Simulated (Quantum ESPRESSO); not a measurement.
# Mg2Ge (Fm-3m): zone-centre phonons

Which modes does Mg2Ge (Fm-3m) have at the zone centre?

Program: Quantum ESPRESSO 7.5. Level of theory: DFT LDA, scalar-relativistic, plane waves, PseudoDojo norm-conserving pseudopotentials. Results are calculated unless marked as measured.

The database entry behind the starting cell differs from later determinations by our own check (0.1 to 0.3 % short, probably kX units), so it need not match the best structure at ambient conditions.

### 1. Set-up

Symmetry: Fm-3m, No. 225, cubic system. Conventional cell: a = 6.378 Å, b = 6.378 Å, c = 6.378 Å, α = 90.00°, β = 90.00°, γ = 90.00°. Nearest to Mg lie 4 Ge at 2.76 Å. Ge has 8 Mg at 2.76 Å nearest. Farther neighbours are not listed.

### 2. A first look

A cheap run with smearing and empty bands tells whether the crystal has a gap, which decides between fixed occupations and smearing later on.

probe.in

```
&CONTROL
  calculation = 'scf'
  prefix      = 'x'
  outdir      = './tmp'
  pseudo_dir  = './pseudo'
  tprnfor     = .true.
  tstress     = .true.
  verbosity   = 'high'
/
&SYSTEM
  ibrav       = 0
  nat         = 3
  ntyp        = 2
  ecutwfc     = 84.0
  occupations = 'smearing'
  smearing    = 'gaussian'
  degauss     = 0.01
/
&ELECTRONS
  conv_thr         = 1.0d-07
  mixing_beta      = 0.7
  electron_maxstep = 100
/
ATOMIC_SPECIES
 Mg     24.3050  Mg.upf
 Ge     72.6300  Ge.upf
CELL_PARAMETERS angstrom
     0.000000000    3.189000000    3.189000000
     3.189000000    0.000000000    3.189000000
     3.189000000    3.189000000    0.000000000
ATOMIC_POSITIONS crystal
 Mg     0.250000000   0.250000000   0.250000000
 Mg     0.750000000   0.750000000   0.750000000
 Ge     0.000000000   0.000000000   0.000000000
K_POINTS automatic
 6 6 6 0 0 0
```

Launch:

```console
OMP_NUM_THREADS=1 mpirun -n 4 pw.x -nk 4 -in probe.in > probe.out
```

The program printed:

```text
[banners, grids, parts of the stress and lines that vanish by symmetry left out]
Program PWSCF v.7.5
     Message from routine setup:
     using ibrav=0 with symmetry is DISCOURAGED, use correct ibrav instead
[...]
kinetic-energy cutoff     =      84.0000  Ry
     charge density cutoff     =     336.0000  Ry
     scf convergence threshold =      1.0E-07
[...]
Exchange-correlation= SLA  PW   NOGX NOGC
                           (   1   4   0   0   0   0   0)
[...]
48 Sym. Ops., with inversion, found
[...]
(     0          1          0      )
                  (     0          0          1      )
[...]
( -0.0000000  1.0000000  0.0000000 )
                  ( -0.0000000  0.0000000  1.0000000 )
[...]
(     1          0         -1      )
                  (     0          0         -1      )
[...]
(    -1          1          0      )
                  (     0          1         -1      )
[...]
( -1.0000000  0.0000000 -0.0000000 )
                  ( -0.0000000  1.0000000 -0.0000000 )
[...]
number of k points=    16  Gaussian smearing, width (Ry)=  0.0100
[...]
End of self-consistent calculation
[...]
the Fermi energy is     7.0864 ev
!    total energy              =    -415.65347732 Ry
[...]
convergence has been achieved in   6 iterations
[...]
atom    1 type  1   force =    -0.00000000   -0.00000000   -0.00000000
     atom    2 type  1   force =     0.00000000    0.00000000    0.00000000
     atom    3 type  2   force =    -0.00000000   -0.00000000    0.00000000
[...]
Total force =     0.000000     Total SCF correction =     0.000000
[...]
total   stress  (Ry/bohr**3)                   (kbar)     P=      -22.84
[...]
XML data file, charge density, pseudopotentials, collected wavefunctions

   JOB DONE.
```

Wall time 4.4 s (4 MPI ranks of Intel Xeon Platinum 8488C (Sapphire Rapids), shared host).

This step gave:

| Item | Value |
| --- | --- |
| volume per atom | 21.62 Å³ |
| pressure | -2.284 GPa |
| gap on the k-mesh | 0.1297 eV |

A gap of 0.13 eV on this mesh is too small to trust, so smearing is kept; the start stands at -2.3 GPa.

### 3. Relaxation

The relaxation runs at a cutoff a fifth above that of the response, since stress converges more slowly with the basis than frequencies do. Forces and stress are brought to rest with tight thresholds.

relax.in

```
&CONTROL
  calculation   = 'vc-relax'
  prefix        = 'x'
  outdir        = './tmp'
  pseudo_dir    = './pseudo'
  tprnfor       = .true.
  tstress       = .true.
  forc_conv_thr = 2.0d-05
  etot_conv_thr = 1.0d-07
  nstep         = 40
/
&SYSTEM
  ibrav       = 0
  nat         = 3
  ntyp        = 2
  ecutwfc     = 101
  occupations = 'smearing'
  smearing    = 'gaussian'
  degauss     = 0.002
/
&ELECTRONS
  conv_thr         = 1.0d-11
  mixing_beta      = 0.7
  electron_maxstep = 100
/
&IONS
/
&CELL
  press_conv_thr = 0.2
/
ATOMIC_SPECIES
 Mg     24.3050  Mg.upf
 Ge     72.6300  Ge.upf
CELL_PARAMETERS angstrom
     0.000000000    3.189000000    3.189000000
     3.189000000    0.000000000    3.189000000
     3.189000000    3.189000000    0.000000000
ATOMIC_POSITIONS crystal
 Mg     0.250000000   0.250000000   0.250000000
 Mg     0.750000000   0.750000000   0.750000000
 Ge     0.000000000   0.000000000   0.000000000
K_POINTS automatic
 8 8 8 0 0 0
```

Launch:

```console
OMP_NUM_THREADS=1 mpirun -n 4 pw.x -nk 4 -in relax.in > relax.out
```

The program printed:

```text
[banners, grids, parts of the stress and lines that vanish by symmetry left out]
[banner, memory and clock lines left out]
Program PWSCF v.7.5

[...]
kinetic-energy cutoff     =     101.0000  Ry
     charge density cutoff     =     404.0000  Ry
     scf convergence threshold =      1.0E-11
[...]
energy convergence thresh.=      1.0E-07
     force convergence thresh. =      2.0E-05
     press convergence thresh. =      2.0E-01
     Exchange-correlation= SLA  PW   NOGX NOGC
                           (   1   4   0   0   0   0   0)
[...]
48 Sym. Ops., with inversion, found
[...]
number of k points=    29  Gaussian smearing, width (Ry)=  0.0020
[...]
End of self-consistent calculation
[...]
the Fermi energy is     7.0833 ev
!    total energy              =    -415.65516043 Ry
[...]
convergence has been achieved in  10 iterations
[...]
atom    1 type  1   force =     0.00000000    0.00000000   -0.00000000
     atom    2 type  1   force =    -0.00000000   -0.00000000   -0.00000000
     atom    3 type  2   force =     0.00000000    0.00000000    0.00000000
     Total force =     0.000000     Total SCF correction =     0.000000
[...]
total   stress  (Ry/bohr**3)                   (kbar)     P=      -21.62
[...]
number of bfgs steps    =   0
[...]
CELL_PARAMETERS (angstrom)
[...]
ATOMIC_POSITIONS (crystal)
Mg               0.2500000000        0.2500000000        0.2500000000
Mg               0.7500000000        0.7500000000        0.7500000000
Ge               0.0000000000        0.0000000000        0.0000000000
[...]
New effective cutoffs (rho, wfc):  406.28  101.74
[...]
End of self-consistent calculation
[...]
the Fermi energy is     7.1856 ev
!    total energy              =    -415.65578061 Ry
[...]
convergence has been achieved in   6 iterations
[...]
atom    1 type  1   force =    -0.00000000    0.00000000    0.00000000
     atom    2 type  1   force =     0.00000000   -0.00000000   -0.00000000
     atom    3 type  2   force =    -0.00000000   -0.00000000    0.00000000
     Total force =     0.000000     Total SCF correction =     0.000000
[...]
total   stress  (Ry/bohr**3)                   (kbar)     P=      -16.29
[...]
number of bfgs steps    =   1
[...]
CELL_PARAMETERS (angstrom)
[...]
ATOMIC_POSITIONS (crystal)
Mg               0.2500000000        0.2500000000        0.2500000000
[...]
New effective cutoffs (rho, wfc):  410.81  102.88
[...]
End of self-consistent calculation
[...]
the Fermi energy is     7.3416 ev
!    total energy              =    -415.65636754 Ry
[...]
convergence has been achieved in   7 iterations
[...]
atom    1 type  1   force =    -0.00000000    0.00000000   -0.00000000
     atom    2 type  1   force =     0.00000000    0.00000000   -0.00000000
     atom    3 type  2   force =     0.00000000    0.00000000    0.00000000
     Total force =     0.000000     Total SCF correction =     0.000000
[...]
total   stress  (Ry/bohr**3)                   (kbar)     P=       -7.76
[...]
number of bfgs steps    =   2
[...]
CELL_PARAMETERS (angstrom)
[...]
ATOMIC_POSITIONS (crystal)
[...]
New effective cutoffs (rho, wfc):  414.91  103.90
[...]
End of self-consistent calculation
[...]
the Fermi energy is     7.4832 ev
!    total energy              =    -415.65652724 Ry
[...]
convergence has been achieved in   8 iterations
[...]
atom    1 type  1   force =    -0.00000000    0.00000000    0.00000000
     atom    2 type  1   force =     0.00000000   -0.00000000   -0.00000000
     atom    3 type  2   force =     0.00000000    0.00000000   -0.00000000
     Total force =     0.000000     Total SCF correction =     0.000000
[...]
total   stress  (Ry/bohr**3)                   (kbar)     P=        0.40
[...]
number of bfgs steps    =   3
[...]
CELL_PARAMETERS (angstrom)
[...]
ATOMIC_POSITIONS (crystal)
[...]
New effective cutoffs (rho, wfc):  414.71  103.85
[...]
End of self-consistent calculation
[...]
the Fermi energy is     7.4762 ev
!    total energy              =    -415.65652766 Ry
[...]
convergence has been achieved in   5 iterations
[...]
atom    1 type  1   force =     0.00000000    0.00000000    0.00000000
     atom    2 type  1   force =    -0.00000000    0.00000000    0.00000000
     atom    3 type  2   force =    -0.00000000    0.00000000    0.00000000
     Total force =     0.000000     Total SCF correction =     0.000000
[...]
total   stress  (Ry/bohr**3)                   (kbar)     P=       -0.01
[...]
number of bfgs steps    =   4
[...]
small trust_radius: resetting bfgs history
[...]
CELL_PARAMETERS (angstrom)
[...]
ATOMIC_POSITIONS (crystal)
[...]
New effective cutoffs (rho, wfc):  414.71  103.85
[...]
End of self-consistent calculation
[...]
the Fermi energy is     7.4762 ev
!    total energy              =    -415.65652766 Ry
[...]
convergence has been achieved in   2 iterations
[...]
atom    1 type  1   force =    -0.00000000   -0.00000000    0.00000000
     atom    2 type  1   force =     0.00000000    0.00000000   -0.00000000
     atom    3 type  2   force =     0.00000000    0.00000000    0.00000000
     Total force =     0.000000     Total SCF correction =     0.000000
[...]
total   stress  (Ry/bohr**3)                   (kbar)     P=       -0.01
[...]
bfgs converged in   6 scf cycles and   5 bfgs steps
[...]
End of BFGS Geometry Optimization
     Final enthalpy           =    -415.6565276556 Ry
     File ./tmp/x.bfgs deleted, as requested
[...]
CELL_PARAMETERS (angstrom)
[...]
ATOMIC_POSITIONS (crystal)
[...]
Mg               0.7500000000        0.7500000000        0.7500000000
Ge               0.0000000000        0.0000000000       -0.0000000000
[...]
Final scf calculation at the relaxed structure.
[...]
kinetic-energy cutoff     =     101.0000  Ry
     charge density cutoff     =     404.0000  Ry
     scf convergence threshold =      1.0E-13
[...]
press convergence thresh. =      2.0E-01
     Exchange-correlation= SLA  PW   NOGX NOGC
                           (   1   4   0   0   0   0   0)
[...]
48 Sym. Ops., with inversion, found
[...]
number of k points=    29  Gaussian smearing, width (Ry)=  0.0020
[...]
End of self-consistent calculation
[...]
the Fermi energy is     7.4762 ev
!    total energy              =    -415.65652286 Ry
[...]
convergence has been achieved in  10 iterations
[...]
atom    1 type  1   force =    -0.00000000   -0.00000000    0.00000000
     atom    2 type  1   force =     0.00000000    0.00000000    0.00000000
     atom    3 type  2   force =    -0.00000000   -0.00000000    0.00000000
     Total force =     0.000000     Total SCF correction =     0.000000
[...]
total   stress  (Ry/bohr**3)                   (kbar)     P=       -0.03
[...]
XML data file, charge density, pseudopotentials, collected wavefunctions
```

It took 75 s on 4 MPI ranks.

Step by step:

```csv
step,energy less that of the first step (eV),largest force (eV/Å),pressure (GPa),volume (Å³)
1,0.0000,0.0000,-2.16,64.86
2,-0.0084,0.0000,-1.63,64.15
3,-0.0164,0.0000,-0.78,63.09
4,-0.0186,0.0000,0.04,62.16
5,-0.0186,0.0000,0.00,62.20
6,-0.0186,0.0000,0.00,62.20
7,-0.0185,0.0000,0.00,62.20
```

```csv
"conventional cell, symmetrised",before,after,change
a (Å),6.378,6.290,-1.4 %
b (Å),6.378,6.290,-1.4 %
c (Å),6.378,6.290,-1.4 %
volume (Å³/atom),21.62,20.73,-4.1 %
```

Final coordinates:

```
CELL_PARAMETERS angstrom
0.00000 3.14481 3.14481
3.14481 0.00000 3.14481
3.14481 3.14481 0.00000
ATOMIC_POSITIONS crystal
Mg 0.25000 0.25000 0.25000
Mg 0.75000 0.75000 0.75000
Ge 0.00000 0.00000 0.00000
```

The last row of the table of steps is pw.x's closing run on a basis chosen anew for the final cell, so its energy can jump.

Numbers from this step:

```
volume per atom   : 20.73 Å³
pressure          : -0.003000 GPa
gap on the k-mesh : 0.0968 eV
```

The volume changes by -4.1 % from the cell with which this run began.

### 4. Ground state

Perturbation theory inherits every error of the wavefunctions, so the threshold is set near the limit of the arithmetic. Smearing stays on, as the first look found no gap above 0.3 eV.

scf.in

```
&CONTROL
  calculation = 'scf'
  prefix      = 'x'
  outdir      = './tmp'
  pseudo_dir  = './pseudo'
  tprnfor     = .true.
  tstress     = .true.
/
&SYSTEM
  ibrav       = 0
  nat         = 3
  ntyp        = 2
  ecutwfc     = 84.0
  occupations = 'smearing'
  smearing    = 'gaussian'
  degauss     = 0.002
/
&ELECTRONS
  conv_thr         = 1.0d-12
  mixing_beta      = 0.7
  electron_maxstep = 100
/
ATOMIC_SPECIES
 Mg     24.3050  Mg.upf
 Ge     72.6300  Ge.upf
CELL_PARAMETERS angstrom
     0.000000000    3.144811964    3.144811964
     3.144811964    0.000000000    3.144811964
     3.144811964    3.144811964    0.000000000
ATOMIC_POSITIONS crystal
 Mg     0.250000000   0.250000000   0.250000000
 Mg     0.750000000   0.750000000   0.750000000
 Ge     0.000000000   0.000000000   0.000000000
K_POINTS automatic
 8 8 8 0 0 0
```

Launch:

```console
OMP_NUM_THREADS=1 mpirun -n 4 pw.x -nk 4 -in scf.in > scf.out
```

The program printed:

```text
[banners, grids, parts of the stress and lines that vanish by symmetry left out]
[banner, memory and clock lines left out]
Program PWSCF v.7.5

[...]
kinetic-energy cutoff     =      84.0000  Ry
     charge density cutoff     =     336.0000  Ry
     scf convergence threshold =      1.0E-12
[...]
Exchange-correlation= SLA  PW   NOGX NOGC
                           (   1   4   0   0   0   0   0)
[...]
48 Sym. Ops., with inversion, found
[...]
number of k points=    29  Gaussian smearing, width (Ry)=  0.0020
[...]
End of self-consistent calculation
[...]
the Fermi energy is     7.4763 ev
!    total energy              =    -415.65644462 Ry
[...]
convergence has been achieved in  10 iterations
[...]
atom    1 type  1   force =     0.00000000    0.00000000   -0.00000000
     atom    2 type  1   force =    -0.00000000   -0.00000000    0.00000000
     atom    3 type  2   force =    -0.00000000   -0.00000000    0.00000000
     Total force =     0.000000     Total SCF correction =     0.000000
[...]
total   stress  (Ry/bohr**3)                   (kbar)     P=       -0.21
[...]
XML data file, charge density, pseudopotentials, collected wavefunctions
```

Elapsed: 11 s, on 4 MPI ranks; 44 s of CPU time.

Read from the output:

| Quantity | Value |
| --- | --- |
| pressure | -0.021 GPa |

The cell stands at -0.021 GPa, close enough for phonons.

[end of part 1 of 2]

[Host names and launcher messages were left out of these logs when they were recorded.]

[Logs are printed without paths, hosts, clocks, repeated set-up lines and the standing remarks that a program may print on its own settings, such as how far it seeks lower states.]

[Hosts, paths, dates, database ids (printed as entryN), source tags and the programs' standing remarks are cut or masked in the printed files.]
